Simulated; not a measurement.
Below: the vibrational modes at Γ of KBr (Fm-3m), space group Fm-3m.

Computed with an electronic-structure code: DFT PBE, scalar-relativistic, plane waves, PAW; PAW set soft_1. Settings: cutoff 360 eV, 8×8×8 k-mesh, 2×2×2 q-mesh, fixed occupations, PAW set soft 1. The program's warnings: cutoff below recommended.

Without the LO-TO term. Patterns of degenerate modes are one choice out of their space. The modes at Γ (shares of kinetic energy by element, %):

| mode | frequency (cm⁻¹) | symmetry | K % | Br % |
| --- | --- | --- | --- | --- |
| 1 | 0.0 | acoustic | 33 | 67 |
| 2 | 0.0 | acoustic | 33 | 67 |
| 3 | 0.0 | acoustic | 33 | 67 |
| 4 | 100.2 | T1u | 67 | 33 |
| 5 | 100.2 | T1u | 67 | 33 |
| 6 | 100.2 | T1u | 67 | 33 |

Displacements in mode 5 (100.2 cm⁻¹), the largest set to 1:
```
K1   0.00 -0.21  1.00
Br2  0.00  0.10 -0.49
```

Q: What does this show?

2 atoms give 6 modes, of which three are translations at zero and 3 are optical. In the optical mode the centre of mass rests, so K takes the share M(Br)/(M(K) + M(Br)) = 67 % of the kinetic energy. The highest mode in this list at Γ, 100.2 cm⁻¹, has its largest share on K (67 % of the kinetic energy).

Measured cost: 15 s on 4 threads of Arm Neoverse V1, shared host (DFPT phonons, PBE, KBr, 2 atoms, k-mesh 8×8×8, cutoff 360 eV, q-mesh 2×2×2).

[Logs are printed without paths, hosts, clocks, repeated set-up lines and the standing remarks that a program may print on its own settings, such as how far it seeks lower states.]

[Hosts, paths, dates, database ids (printed as entryN), source tags and the programs' standing remarks are cut or masked in the printed files.]
